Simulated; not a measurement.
# Charge state −1 of P_O in Al2O3 (R-3c)

One charge state (−1) of a substitutional impurity in Al2O3 (R-3c), run in a cell of 80 host atoms with 1 O taken out and 1 P put in.

Calculated with an electronic-structure code; plane-wave PAW DFT, PBEsol; relaxation and single points of a defect supercell at fixed charge in a uniform background.

## Step 1: The starting structure

The cell holds 80 atoms: 32 Al, 47 O and 1 P. Its edges and angles: a = 10.278 Å, b = 10.278 Å, c = 10.278 Å, α = 55.3°, β = 55.3°, γ = 55.3°. It derives from Al2O3 (space group R-3c). Nearest the centre at fractional (0.625, 0.278, 0.472): P49 at 0.00 Å, Al2 at 1.86 Å, Al41 at 1.86 Å, Al53 at 1.97 Å, Al54 at 1.97 Å, O16 at 2.53 Å, O80 at 2.53 Å, O58 at 2.62 Å. The cell carries charge −1.

Known beforehand: the electronic dielectric constant, (3.29, 3.29, 3.26), and the static one, (9.66, 9.66, 11.75), from a response run on this crystal (DFPT, PBEsol) at that run's own cell.

The cell's shortest repeat is 9.5 Å.

## Step 2: Relaxation, PBEsol

Each atom starts 0.05 Å or so off its site in a random direction: a symmetric start keeps its symmetry, and would miss off-centre moves and Jahn–Teller distortions. Forces are taken at one point at (¼, ¼, ¼). The cell holds 1 electron more than the neutral one, with a uniform background that keeps it neutral on the whole.

Input file qm1.relax/input.yaml:

```yaml
crystal:
  lattice:
    - [4.77330533, 2.75586912, 8.67524507]
    - [-4.77330533, 2.75586912, 8.67524507]
    - [0.0, -5.51173823, 8.67524507]
  atoms:
    - { symbol: Al, position: [0.3239766, 0.3239766, 0.3239766] }
    - { symbol: Al, position: [0.4260234, 0.4260234, 0.4260234] }
    - { symbol: Al, position: [0.0739766, 0.0739766, 0.0739766] }
    - { symbol: Al, position: [0.1760234, 0.1760234, 0.1760234] }
    - { symbol: O, position: [0.22208415, 0.02791585, 0.375] }
    - { symbol: O, position: [0.47208415, 0.125, 0.27791585] }
    - { symbol: O, position: [0.02791585, 0.375, 0.22208415] }
    - { symbol: O, position: [0.375, 0.22208415, 0.02791585] }
    - { symbol: O, position: [0.125, 0.27791585, 0.47208415] }
    - { symbol: O, position: [0.27791585, 0.47208415, 0.125] }
    - { symbol: Al, position: [0.3239766, 0.3239766, 0.8239766] }
    - { symbol: Al, position: [0.4260234, 0.4260234, 0.9260234] }
    - { symbol: Al, position: [0.0739766, 0.0739766, 0.5739766] }
    - { symbol: Al, position: [0.1760234, 0.1760234, 0.6760234] }
    - { symbol: O, position: [0.22208415, 0.02791585, 0.875] }
    - { symbol: O, position: [0.47208415, 0.125, 0.77791585] }
    - { symbol: O, position: [0.02791585, 0.375, 0.72208415] }
    - { symbol: O, position: [0.375, 0.22208415, 0.52791585] }
    - { symbol: O, position: [0.125, 0.27791585, 0.97208415] }
    - { symbol: O, position: [0.27791585, 0.47208415, 0.625] }
    - { symbol: Al, position: [0.3239766, 0.8239766, 0.3239766] }
    - { symbol: Al, position: [0.4260234, 0.9260234, 0.4260234] }
    - { symbol: Al, position: [0.0739766, 0.5739766, 0.0739766] }
    - { symbol: Al, position: [0.1760234, 0.6760234, 0.1760234] }
    - { symbol: O, position: [0.22208415, 0.52791585, 0.375] }
    - { symbol: O, position: [0.47208415, 0.625, 0.27791585] }
    - { symbol: O, position: [0.02791585, 0.875, 0.22208415] }
    - { symbol: O, position: [0.375, 0.72208415, 0.02791585] }
    - { symbol: O, position: [0.125, 0.77791585, 0.47208415] }
    - { symbol: O, position: [0.27791585, 0.97208415, 0.125] }
    - { symbol: Al, position: [0.3239766, 0.8239766, 0.8239766] }
    - { symbol: Al, position: [0.4260234, 0.9260234, 0.9260234] }
    - { symbol: Al, position: [0.0739766, 0.5739766, 0.5739766] }
    - { symbol: Al, position: [0.1760234, 0.6760234, 0.6760234] }
    - { symbol: O, position: [0.22208415, 0.52791585, 0.875] }
    - { symbol: O, position: [0.47208415, 0.625, 0.77791585] }
    - { symbol: O, position: [0.02791585, 0.875, 0.72208415] }
    - { symbol: O, position: [0.375, 0.72208415, 0.52791585] }
    - { symbol: O, position: [0.125, 0.77791585, 0.97208415] }
    - { symbol: O, position: [0.27791585, 0.97208415, 0.625] }
    - { symbol: Al, position: [0.8239766, 0.3239766, 0.3239766] }
    - { symbol: Al, position: [0.9260234, 0.4260234, 0.4260234] }
    - { symbol: Al, position: [0.5739766, 0.0739766, 0.0739766] }
    - { symbol: Al, position: [0.6760234, 0.1760234, 0.1760234] }
    - { symbol: O, position: [0.72208415, 0.02791585, 0.375] }
    - { symbol: O, position: [0.97208415, 0.125, 0.27791585] }
    - { symbol: O, position: [0.52791585, 0.375, 0.22208415] }
    - { symbol: O, position: [0.875, 0.22208415, 0.02791585] }
    - { symbol: P, position: [0.625, 0.27791585, 0.47208415] }
    - { symbol: O, position: [0.77791585, 0.47208415, 0.125] }
    - { symbol: Al, position: [0.8239766, 0.3239766, 0.8239766] }
    - { symbol: Al, position: [0.9260234, 0.4260234, 0.9260234] }
    - { symbol: Al, position: [0.5739766, 0.0739766, 0.5739766] }
    - { symbol: Al, position: [0.6760234, 0.1760234, 0.6760234] }
    - { symbol: O, position: [0.72208415, 0.02791585, 0.875] }
    - { symbol: O, position: [0.97208415, 0.125, 0.77791585] }
    - { symbol: O, position: [0.52791585, 0.375, 0.72208415] }
    - { symbol: O, position: [0.875, 0.22208415, 0.52791585] }
    - { symbol: O, position: [0.625, 0.27791585, 0.97208415] }
    - { symbol: O, position: [0.77791585, 0.47208415, 0.625] }
    - { symbol: Al, position: [0.8239766, 0.8239766, 0.3239766] }
    - { symbol: Al, position: [0.9260234, 0.9260234, 0.4260234] }
    - { symbol: Al, position: [0.5739766, 0.5739766, 0.0739766] }
    - { symbol: Al, position: [0.6760234, 0.6760234, 0.1760234] }
    - { symbol: O, position: [0.72208415, 0.52791585, 0.375] }
    - { symbol: O, position: [0.97208415, 0.625, 0.27791585] }
    - { symbol: O, position: [0.52791585, 0.875, 0.22208415] }
    - { symbol: O, position: [0.875, 0.72208415, 0.02791585] }
    - { symbol: O, position: [0.625, 0.77791585, 0.47208415] }
    - { symbol: O, position: [0.77791585, 0.97208415, 0.125] }
    - { symbol: Al, position: [0.8239766, 0.8239766, 0.8239766] }
    - { symbol: Al, position: [0.9260234, 0.9260234, 0.9260234] }
    - { symbol: Al, position: [0.5739766, 0.5739766, 0.5739766] }
    - { symbol: Al, position: [0.6760234, 0.6760234, 0.6760234] }
    - { symbol: O, position: [0.72208415, 0.52791585, 0.875] }
    - { symbol: O, position: [0.97208415, 0.625, 0.77791585] }
    - { symbol: O, position: [0.52791585, 0.875, 0.72208415] }
    - { symbol: O, position: [0.875, 0.72208415, 0.52791585] }
    - { symbol: O, position: [0.625, 0.77791585, 0.97208415] }
    - { symbol: O, position: [0.77791585, 0.97208415, 0.625] }
  host:
    repeats: [2, 2, 2]
    atoms:
      - { symbol: Al, position: [0.6479532, 0.6479532, 0.6479532] }
      - { symbol: Al, position: [0.8520468, 0.8520468, 0.8520468] }
      # ... 8 more atoms of the perfect host
total_charge: -1
basis:
  ecutwfc: 420
  xc_grid: 2
hamiltonian:
  xc: pbesol
  pseudopotentials: { kind: paw, paw: { folder: soft_1 }, xc_functional: pbe }
kpoints:
  mp_grid: { grid: [1, 1, 1], shift: [0.25, 0.25, 0.25] }
scf:
  occupations: { method: fixed }
  max_iter: 100
output:
  forces: true
  charged_corrections:
    epsilon: [3.29, 3.29, 3.26]
    static_epsilon: [9.66, 9.66, 11.75]
    defect_position: [0.625, 0.277916, 0.472084]
relax:
  f_tol: 0.02
  max_steps: 80
  random_displacement: { amplitude: 0.05, seed: 4403 }
checkpoint:
  write: "../qm1.relax.run"
  compress: false
  write_wavefunctions: true
  write_every: 100000
```

Run with:

```
$ dft run input.yaml --threads 4 --pin off --max-ram 7536MiB --backend cpu --events-out ev --progress --plain --runs-dir out
```

Numbers of over 12 decimals in the logs are rounded to 6 here.

The program printed:

```text
[... repeated set-up lines and file paths are left out, and long positions are rounded to six places ...]
Engine: dft, aarch64-unknown-linux-gnu
Pseudopotentials: kind: paw
Pseudopotential: Al, paw, valence charge 3, recommended cutoff 420 eV (normal), soft_1/Al.paw
Pseudopotential: O, paw, valence charge 6, recommended cutoff 420 eV (normal), soft_1/O.paw
Pseudopotential: P, paw, valence charge 5, recommended cutoff 420 eV (normal), soft_1/P.paw
Functional definition: PBEsol
  exchange = pbesol_x
  correlation = pbesol_c
Crystal: 80 atoms, lattice volume = 684.717 Å³
Basis set: ecut = 420 eV, 13355 PW (Γ), exchange–correlation on 144×144×144 points (8 copies of the dense FFT grid, shifted against one another)
Bands: 272, of which v1, the nominal top of the filled ones, is band 192 counted from 1 (191 counted from 0)
Symmetry: 1 space group operations
k-points: 1
Non-local potential: Al, projectors of the file, l = 0: 2, l = 1: 2, l = 2: 1
Non-local potential: O, projectors of the file, l = 0: 2, l = 1: 2, l = 2: 1
Non-local potential: P, projectors of the file, l = 0: 2, l = 1: 2, l = 2: 1
PAW form: soft (Blöchl's): semilocal exchange-correlation on the pseudo side does not see the compensation charge
PAW frozen core: Al, regenerated for the run's functional, and the local potential with it (the file was generated under x = pbe(κ = 0.804, μ = 0.219515), c = pbe(β = 0.066725))
PAW frozen core: O, regenerated for the run's functional, and the local potential with it (the file was generated under x = pbe(κ = 0.804, μ = 0.219515), c = pbe(β = 0.066725))
PAW frozen core: P, regenerated for the run's functional, and the local potential with it (the file was generated under x = pbe(κ = 0.804, μ = 0.219515), c = pbe(β = 0.066725))
PAW one-centre angular grid: Al, 110 points (default); XC on 64 Gauss nodes
PAW one-centre angular grid: O, 110 points (default); XC on 64 Gauss nodes
PAW one-centre angular grid: P, 110 points (default); XC on 64 Gauss nodes
Initial density: superposition of atomic densities (chi_scale 0.1, normalization cell, long waves kept (reshape's long-wave potential 0.41 eV rms))
Initial wavefunctions: pseudopotential atomic-orbital guess
Functional: x = pbesol(κ = 0.804, μ = 0.123457), c = pbesol(β = 0.046)
SCF iter   1: F=—  HF=-44014.567428 eV  |F-HF|=—  |Δ(HF+E_count)|=         —  Δρ=1.11e-1  dr2=9.53e1  ethr=3.10e-3  ⟨swp⟩=6.0  Hψ=850  notcnv=0  defer=76
preconditioner: auto → Resta (q_TF=auto, 2.478 Å⁻¹)  ε∞=3.4  [insulator: Δε(μ)=6.240 eV  Ē_g=18.028 eV  n_scr=174 (ndim 8)  ℏωp=27.8 eV  f_vac=0.000  ε∞_Penn≈3.4]
SCF iter   2: F=—  HF=-43988.599628 eV  |F-HF|=—  |Δ(HF+E_count)|=    2.60e1  Δρ=4.20e-2  dr2=1.18e1  ethr=3.10e-3  ⟨swp⟩=4.0  Hψ=487  notcnv=0  defer=77
SCF iter   3: F=—  HF=-43985.313604 eV  |F-HF|=—  |Δ(HF+E_count)|=    3.29e0  Δρ=1.78e-2  dr2=1.89e0  ethr=3.08e-3  ⟨swp⟩=2.0  Hψ=429  notcnv=0  defer=78
SCF iter   4: F=—  HF=-43984.874536 eV  |F-HF|=—  |Δ(HF+E_count)|=   4.39e-1  Δρ=3.09e-3  dr2=4.50e-2  ethr=4.93e-4  ⟨swp⟩=2.0  Hψ=431  notcnv=0  defer=78
SCF iter   5: F=—  HF=-43984.878921 eV  |F-HF|=—  |Δ(HF+E_count)|=   4.38e-3  Δρ=8.64e-4  dr2=3.77e-3  ethr=1.17e-5  ⟨swp⟩=2.0  Hψ=427  notcnv=0  defer=78
SCF iter   6: F=—  HF=-43984.879021 eV  |F-HF|=—  |Δ(HF+E_count)|=   1.01e-4  Δρ=3.62e-4  dr2=6.73e-4  ethr=9.82e-7  ⟨swp⟩=2.0  Hψ=391  notcnv=0  defer=78
SCF iter   7: F=—  HF=-43984.879031 eV  |F-HF|=—  |Δ(HF+E_count)|=   9.52e-6  Δρ=1.01e-4  dr2=5.78e-5  ethr=1.75e-7  ⟨swp⟩=2.0  Hψ=350  notcnv=0  defer=78
SCF iter   8: F=-43984.879039 eV  HF=-43984.879045 eV  |F-HF|=5.52e-6  |Δ(HF+E_count)|=   1.37e-5  Δρ=4.19e-5  dr2=8.93e-6  ethr=2.60e-9  ⟨swp⟩=4.0  Hψ=802  notcnv=0
SCF 1 converged in 8 iterations: F = -43984.879039 eV  dr2 = 8.93e-6
  greatest PAW one-centre occupation: 0.859 electrons in one spin orbital (limit 2), on the O atom at site 79 (counted from 0), in its partial waves of l = 0
relax step   1: F+E_penalty+E_count = -43984.87903905 eV  Δ(F+E_penalty+E_count) = +0.000e0 eV  max|allowed force component| = 8.917e0 eV/Å  Δτ_max = 0.0000 Å  (8 SCF iters, dr2 threshold 1.00e-5 eV, accepted)
[... the SCF cycles and remarks between the steps are left out from here to the last step ...]
relax step   2: F+E_penalty+E_count = -43989.65463542 eV  Δ(F+E_penalty+E_count) = -4.776e0 eV  max|allowed force component| = 2.502e0 eV/Å  Δτ_max = 0.1952 Å  (6 SCF iters, dr2 threshold 1.00e-4 eV, accepted)
relax step   3: F+E_penalty+E_count = -43990.74685858 eV  Δ(F+E_penalty+E_count) = -1.092e0 eV  max|allowed force component| = 1.320e0 eV/Å  Δτ_max = 0.1843 Å  (6 SCF iters, dr2 threshold 1.00e-4 eV, accepted)
relax step   4: F+E_penalty+E_count = -43991.12599517 eV  Δ(F+E_penalty+E_count) = -3.791e-1 eV  max|allowed force component| = 9.495e-1 eV/Å  Δτ_max = 0.0980 Å  (6 SCF iters, dr2 threshold 1.00e-4 eV, accepted)
relax step   5: F+E_penalty+E_count = -43991.20017515 eV  Δ(F+E_penalty+E_count) = -7.418e-2 eV  max|allowed force component| = 5.049e-2 eV/Å  Δτ_max = 0.0412 Å  (5 SCF iters, dr2 threshold 1.00e-4 eV, accepted)
relax step   6: F+E_penalty+E_count = -43991.20017586 eV  Δ(F+E_penalty+E_count) = -7.073e-7 eV  max|allowed force component| = 5.015e-2 eV/Å  Δτ_max = 0.0000 Å  (4 SCF iters, accepted)
SCF iter   1: F=—  HF=-43991.200537 eV  |F-HF|=—  |Δ(HF+E_count)|=         —  Δρ=2.48e-4  dr2=4.02e-4  ethr=8.16e-7  ⟨swp⟩=4.0  Hψ=531  notcnv=0  defer=78
SCF iter   2: F=—  HF=-43991.200434 eV  |F-HF|=—  |Δ(HF+E_count)|=   1.03e-4  Δρ=1.26e-4  dr2=9.97e-5  ethr=1.05e-7  ⟨swp⟩=2.0  Hψ=289  notcnv=0  defer=78
SCF iter   3: F=—  HF=-43991.200863 eV  |F-HF|=—  |Δ(HF+E_count)|=   4.29e-4  Δρ=4.53e-5  dr2=1.02e-5  ethr=2.60e-8  ⟨swp⟩=2.0  Hψ=347  notcnv=0  defer=72
SCF iter   4: F=—  HF=-43991.200860 eV  |F-HF|=—  |Δ(HF+E_count)|=   2.28e-6  Δρ=1.17e-5  dr2=6.26e-7  ethr=2.65e-9  ⟨swp⟩=2.0  Hψ=370  notcnv=0  defer=72
SCF iter   5: F=-43991.200860 eV  HF=-43991.200860 eV  |F-HF|=1.31e-8  |Δ(HF+E_count)|=   5.97e-8  Δρ=2.42e-6  dr2=3.27e-8  ethr=2.60e-11  ⟨swp⟩=4.0  Hψ=775  notcnv=0
SCF 7 converged in 5 iterations: F = -43991.200860 eV  dr2 = 3.27e-8
relax step   7: F+E_penalty+E_count = -43991.20086023 eV  Δ(F+E_penalty+E_count) = -6.844e-4 eV  max|allowed force component| = 3.784e-3 eV/Å  Δτ_max = 0.0037 Å  (5 SCF iters, accepted)
NSCF: frozen V_eff on 1 k-points
the band table was solved once a step of the walk had ended and its energy, with any forces and stress, was formed, with the checks that follow a solve (1402 applications of the Hamiltonian). They found nothing against the state; [...]
SCF converged after 5 iterations
Free energy (F): -43991.200860 eV
Harris-Foulkes:  -43991.200860 eV  (|F-HF|=1.31e-8)
Internal energy: -43991.200860 eV  (E = F + TS)
E sigma→0 (E₀):  -43991.200860 eV
Fermi energy:    10.702267 eV
--- Per-component energies (eV) ---
  E_band       = 532.014531
  E_kinetic    = 9038.662288
  E_local      = -15535.038395  (includes V_loc(G=0)·N_el)
  E_nonlocal   = 2821.167893
  E_hartree    = 5907.397065
  E_xc         = -4701.310623
  E_vxc        = -5409.960181  (∫ρ·V_xc dr)
  E_paw        = -22572.224379  (= ΣΔE_a)
  E_vpaw       = -2197.648618  (= ΣTr[D̂ρ^β])
  E_aug_tail   = 0.037304  (compensation charges beyond the density's cutoff)
  E_ewald      = -18952.209092
  E_core_change = 2.317078  (= ΣΔE_core)
  E_smearing   = -0.000000  (= −TS)
  E_closure    = 0.000000  (closes the sum)
  E_deformation_potential = -18.769688  (in the stress; not in F)
  Σ components = -43991.200860   (vs F -43991.200860, Δ=0.00e0)
--- Forces (eV/Å), atoms counted from 1 ---
  atom   1  Al    -0.00044643    -0.00005858    -0.00017760
  atom   2  Al    -0.00003210     0.00312007     0.00286344
  [... 13 atoms left out ...]
  atom  16  O      0.00050385     0.00093040     0.00159715
  [... 1 atom left out ...]
  atom  18  O      0.00087636    -0.00311817    -0.00221523
  [... 22 atoms left out ...]
  atom  41  Al    -0.00200539     0.00098684    -0.00218166
  [... 3 atoms left out ...]
  atom  45  O     -0.00043230     0.00124664    -0.00301281
  [... 3 atoms left out ...]
  atom  49  P      0.00176976    -0.00236611    -0.00155319
  [... 3 atoms left out ...]
  atom  53  Al    -0.00218210     0.00378378     0.00044172
  atom  54  Al    -0.00139917     0.00341522     0.00055057
  [... 3 atoms left out ...]
  atom  58  O      0.00190640    -0.00235731     0.00198260
  [... 21 atoms left out ...]
  atom  80  O     -0.00124033    -0.00064220    -0.00158405
  max |Σ_I F_I| component: 4.61e-5 eV/Å
--- Charged-cell corrections in eV (Makov–Payne, q = -1.000 e, ε = [9.660, 9.660, 11.750]) ---
  F (periodic)     = -43991.200860  (uncorrected; the corrections below are reported, never added to it)
  E_corr1          = +0.228800  (monopole, q²α_M/2ε̄L, of the cell on which ε is isotropic)
  F Makov-Payne    = -43990.972061  (F + E_corr1; no measured alignment; for a localised charge, not one spread in a band: unchecked)
  no potential alignment in this run, which stands beside a crystal: run the host's input off dft write-host-input, and read the two finished runs by dft place-levels (neither reads a slab, a wire or a sheet, whose cell leaves a vacuum)
--- Band table (eV) ---
  k-point 0: bands = ["-11.5129", "-10.9995", "-10.6082", "-10.5963", [... 264 left out ...] "20.5980", "20.6359", "20.7069", "20.7322"]
--- Relaxed structure (7 steps of the walk, 7 accepted, 0 SCFs on fresh bases) ---
  F+E_penalty+E_count = -43991.20086023 eV   max|allowed force component| = 3.784e-3 eV/Å
  atoms:
    - { symbol: Al, position: [0.323618, 0.320565, 0.324406] }
    - { symbol: Al, position: [0.395002, 0.454063, 0.420498] }
    [... 13 atoms left out ...]
    - { symbol: O, position: [0.465660, 0.117630, 0.790055] }
    [... 1 atom left out ...]
    - { symbol: O, position: [0.362722, 0.220001, 0.529443] }
    [... 22 atoms left out ...]
    - { symbol: Al, position: [0.855970, 0.329144, 0.295539] }
    [... 3 atoms left out ...]
    - { symbol: O, position: [0.722944, 0.017300, 0.376178] }
    [... 3 atoms left out ...]
    - { symbol: P, position: [0.625485, 0.291910, 0.457743] }
    [... 3 atoms left out ...]
    - { symbol: Al, position: [0.563086, 0.069548, 0.579444] }
    - { symbol: Al, position: [0.687895, 0.170185, 0.680088] }
    [... 3 atoms left out ...]
    - { symbol: O, position: [0.888258, 0.220182, 0.529641] }
    [... 21 atoms left out ...]
    - { symbol: O, position: [0.785323, 0.959577, 0.631994] }
```

Run time: 97 s. Hardware: 4 threads of Arm Neoverse N1, shared host; peak memory 1.4 GiB.

The steps of the relaxation:

| step | energy less that of the first step (eV) | largest force component (eV/Å) |
| --- | --- | --- |
| 1 | 0.0000 | 8.9172 |
| 2 | -4.7756 | 2.5022 |
| 3 | -5.8678 | 1.3200 |
| 4 | -6.2470 | 0.9495 |
| 5 | -6.3211 | 0.0505 |
| 6 | -6.3211 | 0.0502 |
| 7 | -6.3218 | 0.0038 |

The atoms that moved most (Å, from the sites as typed, ahead of the random displacement, the mean shift of all atoms taken out):

| atom | dx | dy | dz | length |
| --- | --- | --- | --- | --- |
| Al41 | 0.126 | 0.255 | 0.075 | 0.294 |
| Al2 | -0.284 | 0.018 | -0.075 | 0.294 |
| O47 | -0.090 | 0.046 | -0.106 | 0.146 |
| O65 | 0.005 | 0.101 | 0.106 | 0.146 |
| O50 | -0.015 | 0.129 | 0.041 | 0.136 |
| O26 | -0.104 | 0.078 | -0.041 | 0.136 |
| O58 | 0.070 | 0.018 | 0.112 | 0.134 |
| O18 | -0.051 | -0.052 | -0.112 | 0.134 |

The largest force component ends at 0.0038 eV/Å, within the tolerance of 0.02 eV/Å. The energy fell by 6.32 eV, counted from the randomly displaced start.

Neighbours of P49 at the end:

| atom | distance (Å) |
| --- | --- |
| Al2 | 2.086 |
| Al41 | 2.086 |
| Al54 | 2.168 |
| Al53 | 2.169 |
| O16 | 2.753 |
| O80 | 2.753 |
| O58 | 2.787 |
| O18 | 2.788 |
| O65 | 2.791 |
| O47 | 2.791 |

(Part 1 of 2 ends here.)

[Logs are printed without paths, hosts, clocks, repeated set-up lines and the standing remarks that a program may print on its own settings, such as how far it seeks lower states.]

[Hosts, paths, dates, database ids (printed as entryN), source tags and the programs' standing remarks are cut or masked in the printed files.]

[A defect's name tells the site on which it was built; relaxed atoms can leave that site.]

[For some hosts the program warned that the k-mesh of the response run may be too coarse for force constants and the static dielectric constant; such warnings are not shown here.]
